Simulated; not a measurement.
# The self-interstitial Li_i (10-fold void) in LiMgVO4 (Cmcm) at charge +1

Wanted: the geometry of Li_i (10-fold void) at charge +1 in LiMgVO4 (Cmcm), and the states that it brings. We take a cell of 56 host atoms with 1 Li put in.

Main program and level: unnamed code; plane-wave PAW DFT, PBEsol; relaxation and single points of a defect supercell at fixed charge in a uniform background.

## 1. The structure

The cell holds 57 atoms: 9 Li, 8 Mg, 8 V and 32 O. Cell: a = 10.594 Å, b = 8.385 Å, c = 10.248 Å, α = 68.5°, β = 47.4°, γ = 64.1°. It derives from LiMgVO4 (space group Cmcm). Nearest the centre at fractional (0.512, 0.488, 0.488): Li57 at 0.00 Å, V18 at 2.00 Å, V23 at 2.00 Å, O31 at 2.00 Å, O45 at 2.00 Å, Li2 at 2.09 Å, Li7 at 2.09 Å, O52 at 2.18 Å. The cell carries charge +1.

Screening for the image-charge correction: ε∞ = (3.63, 3.69, 3.60), ε0 = (12.15, 8.58, 7.38), computed on the host (DFPT, PBEsol).

The cell's shortest repeat is 8.4 Å.

## 2. Relaxing the atoms, PBEsol

Random displacements of about 0.05 Å break the site symmetry at the start, so that the relaxation can reach a distorted minimum if there is one. Forces are taken at one point at (¼, ¼, ¼). The cell holds 1 electron fewer than the neutral one, with a uniform background that keeps it neutral on the whole.

Contents of qp1.relax/input.yaml:

```yaml
crystal:
  lattice:
    - [0.0, 8.5717248, 6.22503206]
    - [5.61714234, 0.0, 6.22503206]
    - [5.61714234, 8.5717248, 0.0]
  atoms:
    - { symbol: Li, position: [0.4561773, 0.2938227, 0.2061773] }
    - { symbol: Li, position: [0.4561773, 0.2938227, 0.7061773] }
    - { symbol: Li, position: [0.9561773, 0.7938227, 0.2061773] }
    - { symbol: Li, position: [0.9561773, 0.7938227, 0.7061773] }
    - { symbol: Li, position: [0.0438227, 0.2061773, 0.2938227] }
    - { symbol: Li, position: [0.0438227, 0.2061773, 0.7938227] }
    - { symbol: Li, position: [0.5438227, 0.7061773, 0.2938227] }
    - { symbol: Li, position: [0.5438227, 0.7061773, 0.7938227] }
    - { symbol: Mg, position: [0.0, 0.5, 0.0] }
    - { symbol: Mg, position: [0.0, 0.5, 0.5] }
    - { symbol: Mg, position: [0.5, 0.0, 0.0] }
    - { symbol: Mg, position: [0.5, 0.0, 0.5] }
    - { symbol: Mg, position: [0.25, 0.75, 0.25] }
    - { symbol: Mg, position: [0.25, 0.75, 0.75] }
    - { symbol: Mg, position: [0.75, 0.25, 0.25] }
    - { symbol: Mg, position: [0.75, 0.25, 0.75] }
    - { symbol: V, position: [0.30234376, 0.44765624, 0.05234376] }
    - { symbol: V, position: [0.30234376, 0.44765624, 0.55234376] }
    - { symbol: V, position: [0.80234376, 0.94765624, 0.05234376] }
    - { symbol: V, position: [0.80234376, 0.94765624, 0.55234376] }
    - { symbol: V, position: [0.19765624, 0.05234376, 0.44765624] }
    - { symbol: V, position: [0.19765624, 0.05234376, 0.94765624] }
    - { symbol: V, position: [0.69765624, 0.55234376, 0.44765624] }
    - { symbol: V, position: [0.69765624, 0.55234376, 0.94765624] }
    - { symbol: O, position: [0.35567399, 0.61446977, 0.38553023] }
    - { symbol: O, position: [0.35567399, 0.61446977, 0.88553023] }
    - { symbol: O, position: [0.85567399, 0.11446977, 0.38553023] }
    - { symbol: O, position: [0.85567399, 0.11446977, 0.88553023] }
    - { symbol: O, position: [0.25754378, 0.99245622, 0.26235582] }
    - { symbol: O, position: [0.25754378, 0.99245622, 0.76235582] }
    - { symbol: O, position: [0.75754378, 0.49245622, 0.26235582] }
    - { symbol: O, position: [0.75754378, 0.49245622, 0.76235582] }
    - { symbol: O, position: [0.24245622, 0.50754378, 0.23764418] }
    - { symbol: O, position: [0.24245622, 0.50754378, 0.73764418] }
    - { symbol: O, position: [0.74245622, 0.00754378, 0.23764418] }
    - { symbol: O, position: [0.74245622, 0.00754378, 0.73764418] }
    - { symbol: O, position: [0.36446977, 0.10567399, 0.39432601] }
    - { symbol: O, position: [0.36446977, 0.10567399, 0.89432601] }
    - { symbol: O, position: [0.86446977, 0.60567399, 0.39432601] }
    - { symbol: O, position: [0.86446977, 0.60567399, 0.89432601] }
    - { symbol: O, position: [0.14432601, 0.88553023, 0.11446977] }
    - { symbol: O, position: [0.14432601, 0.88553023, 0.61446977] }
    - { symbol: O, position: [0.64432601, 0.38553023, 0.11446977] }
    - { symbol: O, position: [0.64432601, 0.38553023, 0.61446977] }
    - { symbol: O, position: [0.48764418, 0.26235582, 0.49245622] }
    - { symbol: O, position: [0.48764418, 0.26235582, 0.99245622] }
    - { symbol: O, position: [0.98764418, 0.76235582, 0.49245622] }
    - { symbol: O, position: [0.98764418, 0.76235582, 0.99245622] }
    - { symbol: O, position: [0.01235582, 0.23764418, 0.00754378] }
    - { symbol: O, position: [0.01235582, 0.23764418, 0.50754378] }
    - { symbol: O, position: [0.51235582, 0.73764418, 0.00754378] }
    - { symbol: O, position: [0.51235582, 0.73764418, 0.50754378] }
    - { symbol: O, position: [0.13553023, 0.39432601, 0.10567399] }
    - { symbol: O, position: [0.13553023, 0.39432601, 0.60567399] }
    - { symbol: O, position: [0.63553023, 0.89432601, 0.10567399] }
    - { symbol: O, position: [0.63553023, 0.89432601, 0.60567399] }
    - { symbol: Li, position: [0.512065, 0.487935, 0.487935] }
  host:
    repeats: [1, 1, 1]
    atoms:
      - { symbol: Li, position: [0.4561773, 0.2938227, 0.2061773] }
      - { symbol: Li, position: [0.4561773, 0.2938227, 0.7061773] }
      # ... 54 more atoms of the perfect host
total_charge: 1
basis:
  ecutwfc: 420
  xc_grid: 2
hamiltonian:
  xc: pbesol
kpoints:
  mp_grid: { grid: [1, 1, 1], shift: [0.25, 0.25, 0.25] }
scf:
  occupations: { method: fixed }
  max_iter: 60
output:
  forces: true
  charged_corrections:
    epsilon: [3.63, 3.69, 3.6]
    static_epsilon: [12.15, 8.58, 7.38]
    defect_position: [0.512065, 0.487935, 0.487935]
relax:
  f_tol: 0.02
  max_steps: 80
  random_displacement: { amplitude: 0.05, seed: 7482 }
checkpoint:
  write: "../qp1.relax.run"
  compress: false
  write_wavefunctions: true
  write_every: 100000
```

Run with:

```console
$ dft run input.yaml --threads 4 --pin off --max-ram 7536MiB --backend cpu --events-out ev --progress --plain --runs-dir out
```

Numbers of over 12 decimals in the logs are rounded to 6 here.

What it wrote:

```text
[... repeated set-up lines and file paths are left out, and long positions are rounded to six places ...]
Engine: dft, aarch64-unknown-linux-gnu
Pseudopotentials: kind: paw
Pseudopotential: Li, paw, valence charge 3, recommended cutoff 420 eV (normal), Li.paw
Pseudopotential: Mg, paw, valence charge 10, recommended cutoff 420 eV (normal), Mg.paw
Pseudopotential: V, paw, valence charge 13, recommended cutoff 420 eV (normal), V.paw
Pseudopotential: O, paw, valence charge 6, recommended cutoff 420 eV (normal), O.paw
Functional definition: PBEsol
  exchange = pbesol_x
  correlation = pbesol_c
Crystal: 57 atoms, lattice volume = 599.453 Å³
Basis set: ecut = 420 eV, 11639 PW (Γ), exchange–correlation on 144×120×144 points (8 copies of the dense FFT grid, shifted against one another)
Bands: 258, of which v1, the nominal top of the filled ones, is band 201 counted from 1 (200 counted from 0)
Symmetry: 1 space group operations
k-points: 1
Non-local potential: Li, projectors of the file, l = 0: 3, l = 1: 2, l = 2: 1
Non-local potential: Mg, projectors of the file, l = 0: 3, l = 1: 2, l = 2: 1
Non-local potential: V, projectors of the file, l = 0: 3, l = 1: 2, l = 2: 3, l = 3: 1
Non-local potential: O, projectors of the file, l = 0: 2, l = 1: 2, l = 2: 1
PAW form: soft (Blöchl's): semilocal exchange-correlation on the pseudo side does not see the compensation charge
PAW frozen core: Mg, regenerated for the run's functional, and the local potential with it (the file was generated under x = pbe(κ = 0.804, μ = 0.219515), c = pbe(β = 0.066725))
PAW frozen core: V, regenerated for the run's functional, and the local potential with it (the file was generated under x = pbe(κ = 0.804, μ = 0.219515), c = pbe(β = 0.066725))
PAW frozen core: O, regenerated for the run's functional, and the local potential with it (the file was generated under x = pbe(κ = 0.804, μ = 0.219515), c = pbe(β = 0.066725))
PAW one-centre angular grid: Li, 110 points (default); XC on 64 Gauss nodes
PAW one-centre angular grid: Mg, 110 points (default); XC on 64 Gauss nodes
PAW one-centre angular grid: V, 590 points (default); XC on 64 Gauss nodes
PAW one-centre angular grid: O, 110 points (default); XC on 64 Gauss nodes
Initial density: superposition of atomic densities (neutral atoms scaled as one to the charged cell's electrons: chi_scale 0, normalization atom), corrected by the library's trained network
Initial wavefunctions: pseudopotential atomic-orbital guess
Functional: x = pbesol(κ = 0.804, μ = 0.123457), c = pbesol(β = 0.046)
SCF iter   1: F=—  HF=-58219.588643 eV  |F-HF|=—  |Δ(HF+E_count)|=         —  Δρ=1.67e-2  dr2=1.86e0  ethr=1.77e-3  ⟨swp⟩=4.0  Hψ=829  notcnv=0  defer=53
preconditioner: auto → Resta (q_TF=auto, 2.553 Å⁻¹)  ε∞=5.4  [insulator: Δε(μ)=2.956 eV  Ē_g=11.524 eV  n_scr=174 (ndim 8)  ℏωp=24.3 eV  f_vac=0.016  ε∞_Penn≈5.4]
SCF iter   2: F=—  HF=-58219.520218 eV  |F-HF|=—  |Δ(HF+E_count)|=   6.84e-2  Δρ=1.64e-2  dr2=1.77e0  ethr=4.63e-4  ⟨swp⟩=2.0  Hψ=390  notcnv=0  defer=53
SCF iter   3: F=—  HF=-58219.291675 eV  |F-HF|=—  |Δ(HF+E_count)|=   2.29e-1  Δρ=2.52e-3  dr2=4.91e-2  ethr=4.40e-4  ⟨swp⟩=2.0  Hψ=305  notcnv=0  defer=54
SCF iter   4: F=—  HF=-58219.277942 eV  |F-HF|=—  |Δ(HF+E_count)|=   1.37e-2  Δρ=1.27e-3  dr2=1.52e-2  ethr=1.22e-5  ⟨swp⟩=3.0  Hψ=337  notcnv=0  defer=55
SCF iter   5: F=—  HF=-58219.275404 eV  |F-HF|=—  |Δ(HF+E_count)|=   2.54e-3  Δρ=8.75e-4  dr2=5.97e-3  ethr=3.77e-6  ⟨swp⟩=3.0  Hψ=334  notcnv=0  defer=55
SCF iter   6: F=—  HF=-58219.275163 eV  |F-HF|=—  |Δ(HF+E_count)|=   2.41e-4  Δρ=4.99e-4  dr2=1.79e-3  ethr=1.49e-6  ⟨swp⟩=2.0  Hψ=394  notcnv=0  defer=55
SCF iter   7: F=—  HF=-58219.274894 eV  |F-HF|=—  |Δ(HF+E_count)|=   2.70e-4  Δρ=1.65e-4  dr2=1.84e-4  ethr=4.46e-7  ⟨swp⟩=2.0  Hψ=301  notcnv=0  defer=55
SCF iter   8: F=—  HF=-58219.274900 eV  |F-HF|=—  |Δ(HF+E_count)|=   6.28e-6  Δρ=1.12e-4  dr2=9.18e-5  ethr=4.57e-8  ⟨swp⟩=2.0  Hψ=397  notcnv=0  defer=55
SCF iter   9: F=—  HF=-58219.274893 eV  |F-HF|=—  |Δ(HF+E_count)|=   6.90e-6  Δρ=6.87e-5  dr2=3.48e-5  ethr=2.28e-8  ⟨swp⟩=2.0  Hψ=303  notcnv=0  defer=55
SCF iter  10: F=-58219.274888 eV  HF=-58219.274889 eV  |F-HF|=7.40e-7  |Δ(HF+E_count)|=   3.97e-6  Δρ=1.83e-5  dr2=2.33e-6  ethr=2.49e-9  ⟨swp⟩=2.0  Hψ=689  notcnv=0
SCF 1 converged in 10 iterations: F = -58219.274888 eV  dr2 = 2.33e-6
  greatest PAW one-centre occupation: 1.000 electrons in one spin orbital (limit 2), on the Li atom at site 56 (counted from 0), in its partial waves of l = 0
relax step   1: F+E_penalty+E_count = -58219.27488839 eV  Δ(F+E_penalty+E_count) = +0.000e0 eV  max|allowed force component| = 5.237e0 eV/Å  Δτ_max = 0.0000 Å  (10 SCF iters, dr2 threshold 1.00e-5 eV, accepted)
[... the SCF cycles and remarks between the steps are left out from here to the last step ...]
relax step   2: F+E_penalty+E_count = -58221.03176746 eV  Δ(F+E_penalty+E_count) = -1.757e0 eV  max|allowed force component| = 2.733e0 eV/Å  Δτ_max = 0.0938 Å  (8 SCF iters, dr2 threshold 1.00e-4 eV, accepted)
relax step   3: F+E_penalty+E_count = -58221.66229931 eV  Δ(F+E_penalty+E_count) = -6.305e-1 eV  max|allowed force component| = 7.900e-1 eV/Å  Δτ_max = 0.2000 Å  (9 SCF iters, dr2 threshold 1.00e-4 eV, accepted)
relax step   4: F+E_penalty+E_count = -58221.77165797 eV  Δ(F+E_penalty+E_count) = -1.094e-1 eV  max|allowed force component| = 4.337e-1 eV/Å  Δτ_max = 0.2000 Å  (8 SCF iters, dr2 threshold 5.21e-5 eV, accepted)
relax step   5: F+E_penalty+E_count = -58221.83182263 eV  Δ(F+E_penalty+E_count) = -6.016e-2 eV  max|allowed force component| = 1.837e-1 eV/Å  Δτ_max = 0.2000 Å  (8 SCF iters, dr2 threshold 1.57e-5 eV, accepted)
relax step   6: F+E_penalty+E_count = -58221.90552991 eV  Δ(F+E_penalty+E_count) = -7.371e-2 eV  max|allowed force component| = 3.872e-1 eV/Å  Δτ_max = 0.2000 Å  (9 SCF iters, dr2 threshold 6.05e-6 eV, accepted)
relax step   7: F+E_penalty+E_count = -58222.00407387 eV  Δ(F+E_penalty+E_count) = -9.854e-2 eV  max|allowed force component| = 4.975e-1 eV/Å  Δτ_max = 0.1947 Å  (8 SCF iters, dr2 threshold 2.69e-5 eV, accepted)
relax step   8: F+E_penalty+E_count = -58222.12796056 eV  Δ(F+E_penalty+E_count) = -1.239e-1 eV  max|allowed force component| = 5.559e-1 eV/Å  Δτ_max = 0.1946 Å  (7 SCF iters, dr2 threshold 1.00e-4 eV, accepted)
relax step   9: F+E_penalty+E_count = -58222.28263972 eV  Δ(F+E_penalty+E_count) = -1.547e-1 eV  max|allowed force component| = 5.928e-1 eV/Å  Δτ_max = 0.1945 Å  (7 SCF iters, dr2 threshold 1.00e-4 eV, accepted)
relax step  10: F+E_penalty+E_count = -58222.46146939 eV  Δ(F+E_penalty+E_count) = -1.788e-1 eV  max|allowed force component| = 5.935e-1 eV/Å  Δτ_max = 0.1946 Å  (7 SCF iters, dr2 threshold 1.00e-4 eV, accepted)
relax step  11: F+E_penalty+E_count = -58222.64177679 eV  Δ(F+E_penalty+E_count) = -1.803e-1 eV  max|allowed force component| = 5.019e-1 eV/Å  Δτ_max = 0.1946 Å  (7 SCF iters, dr2 threshold 1.00e-4 eV, accepted)
relax step  12: F+E_penalty+E_count = -58222.83118223 eV  Δ(F+E_penalty+E_count) = -1.894e-1 eV  max|allowed force component| = 3.108e-1 eV/Å  Δτ_max = 0.1974 Å  (7 SCF iters, dr2 threshold 1.00e-4 eV, accepted)
relax step  13: F+E_penalty+E_count = -58222.97060318 eV  Δ(F+E_penalty+E_count) = -1.394e-1 eV  max|allowed force component| = 1.487e-1 eV/Å  Δτ_max = 0.2000 Å  (8 SCF iters, dr2 threshold 3.71e-5 eV, accepted)
relax step  14: F+E_penalty+E_count = -58223.03265954 eV  Δ(F+E_penalty+E_count) = -6.206e-2 eV  max|allowed force component| = 2.121e-1 eV/Å  Δτ_max = 0.2000 Å  (9 SCF iters, dr2 threshold 5.06e-6 eV, accepted)
relax step  15: F+E_penalty+E_count = -58223.08468025 eV  Δ(F+E_penalty+E_count) = -5.202e-2 eV  max|allowed force component| = 2.039e-1 eV/Å  Δτ_max = 0.1950 Å  (8 SCF iters, dr2 threshold 1.03e-5 eV, accepted)
relax step  16: F+E_penalty+E_count = -58223.14184502 eV  Δ(F+E_penalty+E_count) = -5.716e-2 eV  max|allowed force component| = 2.358e-1 eV/Å  Δτ_max = 0.1954 Å  (7 SCF iters, dr2 threshold 3.84e-5 eV, accepted)
relax step  17: F+E_penalty+E_count = -58223.19114894 eV  Δ(F+E_penalty+E_count) = -4.930e-2 eV  max|allowed force component| = 1.486e-1 eV/Å  Δτ_max = 0.1996 Å  (7 SCF iters, dr2 threshold 5.14e-5 eV, accepted)
relax step  18: F+E_penalty+E_count = -58223.22111760 eV  Δ(F+E_penalty+E_count) = -2.997e-2 eV  max|allowed force component| = 1.521e-1 eV/Å  Δτ_max = 0.2000 Å  (8 SCF iters, dr2 threshold 8.76e-6 eV, accepted)
relax step  19: F+E_penalty+E_count = -58223.19001135 eV  Δ(F+E_penalty+E_count) = +3.111e-2 eV  max|allowed force component| = 2.629e-1 eV/Å  Δτ_max = 0.1720 Å  (9 SCF iters, dr2 threshold 9.18e-6 eV, rejected (line search))
SCF iter   1: F=—  HF=-58223.242126 eV  |F-HF|=—  |Δ(HF+E_count)|=         —  Δρ=5.45e-3  dr2=1.55e-1  ethr=3.79e-4  ⟨swp⟩=4.0  Hψ=527  notcnv=0  defer=43
SCF iter   2: F=—  HF=-58223.227764 eV  |F-HF|=—  |Δ(HF+E_count)|=   1.44e-2  Δρ=2.90e-3  dr2=3.27e-2  ethr=3.85e-5  ⟨swp⟩=2.0  Hψ=342  notcnv=0  defer=54
SCF iter   3: F=—  HF=-58223.226119 eV  |F-HF|=—  |Δ(HF+E_count)|=   1.65e-3  Δρ=1.56e-3  dr2=1.46e-2  ethr=8.13e-6  ⟨swp⟩=2.0  Hψ=312  notcnv=0  defer=54
SCF iter   4: F=—  HF=-58223.226925 eV  |F-HF|=—  |Δ(HF+E_count)|=   8.06e-4  Δρ=1.54e-3  dr2=1.68e-2  ethr=3.63e-6  ⟨swp⟩=3.0  Hψ=397  notcnv=0  defer=55
SCF iter   5: F=—  HF=-58223.224565 eV  |F-HF|=—  |Δ(HF+E_count)|=   2.36e-3  Δρ=2.86e-4  dr2=3.13e-4  ethr=3.63e-6  ⟨swp⟩=2.0  Hψ=312  notcnv=0  defer=54
SCF iter   6: F=—  HF=-58223.224835 eV  |F-HF|=—  |Δ(HF+E_count)|=   2.71e-4  Δρ=1.43e-4  dr2=1.32e-4  ethr=7.80e-8  ⟨swp⟩=2.0  Hψ=395  notcnv=0  defer=45
SCF iter   7: F=—  HF=-58223.224836 eV  |F-HF|=—  |Δ(HF+E_count)|=   4.03e-7  Δρ=7.55e-5  dr2=3.77e-5  ethr=3.27e-8  ⟨swp⟩=2.0  Hψ=364  notcnv=0  defer=45
SCF iter   8: F=—  HF=-58223.225643 eV  |F-HF|=—  |Δ(HF+E_count)|=   8.07e-4  Δρ=3.03e-5  dr2=5.36e-6  ethr=9.38e-9  ⟨swp⟩=2.0  Hψ=447  notcnv=0  defer=45
SCF iter   9: F=—  HF=-58223.225645 eV  |F-HF|=—  |Δ(HF+E_count)|=   1.32e-6  Δρ=1.07e-5  dr2=6.11e-7  ethr=1.33e-9  ⟨swp⟩=2.0  Hψ=390  notcnv=0  defer=45
SCF iter  10: F=—  HF=-58223.225645 eV  |F-HF|=—  |Δ(HF+E_count)|=   7.66e-7  Δρ=4.98e-6  dr2=1.51e-7  ethr=1.52e-10  ⟨swp⟩=2.0  Hψ=395  notcnv=0  defer=45
SCF iter  11: F=—  HF=-58223.225645 eV  |F-HF|=—  |Δ(HF+E_count)|=   6.77e-8  Δρ=4.96e-6  dr2=1.60e-7  ethr=2.49e-11  ⟨swp⟩=4.0  Hψ=686  notcnv=0
SCF iter  12: F=-58223.225645 eV  HF=-58223.225645 eV  |F-HF|=1.02e-10  |Δ(HF+E_count)|=   1.54e-8  Δρ=1.21e-6  dr2=8.17e-9  ethr=2.49e-11  ⟨swp⟩=2.0  Hψ=626  notcnv=0
SCF 20 converged in 12 iterations: F = -58223.225645 eV  dr2 = 8.17e-9
relax step  20: F+E_penalty+E_count = -58223.22564536 eV  Δ(F+E_penalty+E_count) = -4.528e-3 eV  max|allowed force component| = 1.390e-2 eV/Å  Δτ_max = 0.0344 Å  (12 SCF iters, accepted)
NSCF: frozen V_eff on 1 k-points
the band table was solved once a step of the walk had ended and its energy, with any forces and stress, was formed, with the checks that follow a solve (1050 applications of the Hamiltonian). They found nothing against the state; [...]
SCF converged after 12 iterations
Free energy (F): -58223.225645 eV
Harris-Foulkes:  -58223.225645 eV  (|F-HF|=1.02e-10)
Internal energy: -58223.225645 eV  (E = F + TS)
E sigma→0 (E₀):  -58223.225645 eV
Fermi energy:    5.294567 eV
--- Per-component energies (eV) ---
  E_band       = -5865.343313
  E_kinetic    = 9107.280396
  E_local      = -36100.059440  (includes V_loc(G=0)·N_el)
  E_nonlocal   = 1617.467932
  E_hartree    = 13624.745609
  E_xc         = -3696.127690
  E_vxc        = -4736.933451  (∫ρ·V_xc dr)
  E_paw        = -15969.020686  (= ΣΔE_a)
  E_vpaw       = -3002.669799  (= ΣTr[D̂ρ^β])
  E_aug_tail   = 0.081119  (compensation charges beyond the density's cutoff)
  E_ewald      = -26810.390429
  E_core_change = 2.797544  (= ΣΔE_core)
  E_smearing   = -0.000000  (= −TS)
  E_closure    = 0.000000  (closes the sum)
  E_deformation_potential = 15.950215  (in the stress; not in F)
  Σ components = -58223.225645   (vs F -58223.225645, Δ=0.00e0)
--- Forces (eV/Å), atoms counted from 1 ---
  atom   1  Li     0.00062876    -0.00110868    -0.00056039
  atom   2  Li     0.00105833    -0.00658017    -0.00099550
  [... 4 atoms left out ...]
  atom   7  Li    -0.00728304    -0.00173506    -0.00167826
  [... 10 atoms left out ...]
  atom  18  V      0.00306505    -0.00790532     0.00982549
  [... 4 atoms left out ...]
  atom  23  V     -0.00327100    -0.00235076    -0.00395260
  [... 1 atom left out ...]
  atom  25  O     -0.00350231    -0.00337573    -0.00515008
  [... 5 atoms left out ...]
  atom  31  O      0.01228359     0.00901391    -0.00145746
  [... 2 atoms left out ...]
  atom  34  O      0.00451609     0.00598157     0.00102898
  [... 10 atoms left out ...]
  atom  45  O     -0.00841938     0.00986588    -0.00112626
  [... 6 atoms left out ...]
  atom  52  O     -0.00914188     0.01159233     0.00232151
  [... 4 atoms left out ...]
  atom  57  Li     0.00219949     0.00020856     0.00238524
  max |Σ_I F_I| component: 9.30e-6 eV/Å
--- Charged-cell corrections in eV (Makov–Payne, q = +1.000 e, ε = [12.150, 8.580, 7.380]) ---
  F (periodic)     = -58223.225645  (uncorrected; the corrections below are reported, never added to it)
  E_corr1          = +0.266744  (monopole, q²α_M/2ε̄L, of the cell on which ε is isotropic)
  F Makov-Payne    = -58222.958901  (F + E_corr1; no measured alignment; for a localised charge, not one spread in a band: unchecked)
  no potential alignment in this run, which stands beside a crystal: run the host's input off dft write-host-input, and read the two finished runs by dft place-levels (neither reads a slab, a wire or a sheet, whose cell leaves a vacuum)
--- Band table (eV) ---
  k-point 0: bands = ["-66.5980", "-66.5969", "-66.5337", "-66.5327", [... 250 left out ...] "15.4735", "15.6705", "15.7570", "15.8872"]
--- Relaxed structure (20 steps of the walk, 19 accepted, 0 SCFs on fresh bases) ---
  F+E_penalty+E_count = -58223.22564536 eV   max|allowed force component| = 1.390e-2 eV/Å
  atoms:
    - { symbol: Li, position: [0.457745, 0.287915, 0.210988] }
    - { symbol: Li, position: [0.456588, 0.288476, 0.710195] }
    [... 4 atoms left out ...]
    - { symbol: Li, position: [0.435261, 0.810661, 0.381188] }
    [... 10 atoms left out ...]
    - { symbol: V, position: [0.308006, 0.449167, 0.550181] }
    [... 4 atoms left out ...]
    - { symbol: V, position: [0.695547, 0.549885, 0.449635] }
    [... 1 atom left out ...]
    - { symbol: O, position: [0.371223, 0.619123, 0.380856] }
    [... 5 atoms left out ...]
    - { symbol: O, position: [0.765153, 0.480101, 0.262689] }
    [... 2 atoms left out ...]
    - { symbol: O, position: [0.243654, 0.505712, 0.738491] }
    [... 10 atoms left out ...]
    - { symbol: O, position: [0.488655, 0.260921, 0.493133] }
    [... 6 atoms left out ...]
    - { symbol: O, position: [0.508481, 0.736877, 0.519686] }
    [... 4 atoms left out ...]
    - { symbol: Li, position: [0.626112, 0.617630, 0.189903] }
```

Run time: 2.6 min. Hardware: 4 threads of Arm Neoverse V1, shared host; peak memory 1.3 GiB.

(Continued in part 2 of 2.)

[Logs are printed without paths, hosts, clocks, repeated set-up lines and the standing remarks that a program may print on its own settings, such as how far it seeks lower states.]

[Hosts, paths, dates, database ids (printed as entryN), source tags and the programs' standing remarks are cut or masked in the printed files.]

[A defect's name tells the site on which it was built; relaxed atoms can leave that site.]

[For some hosts the program warned that the k-mesh of the response run may be too coarse for force constants and the static dielectric constant; such warnings are not shown here.]
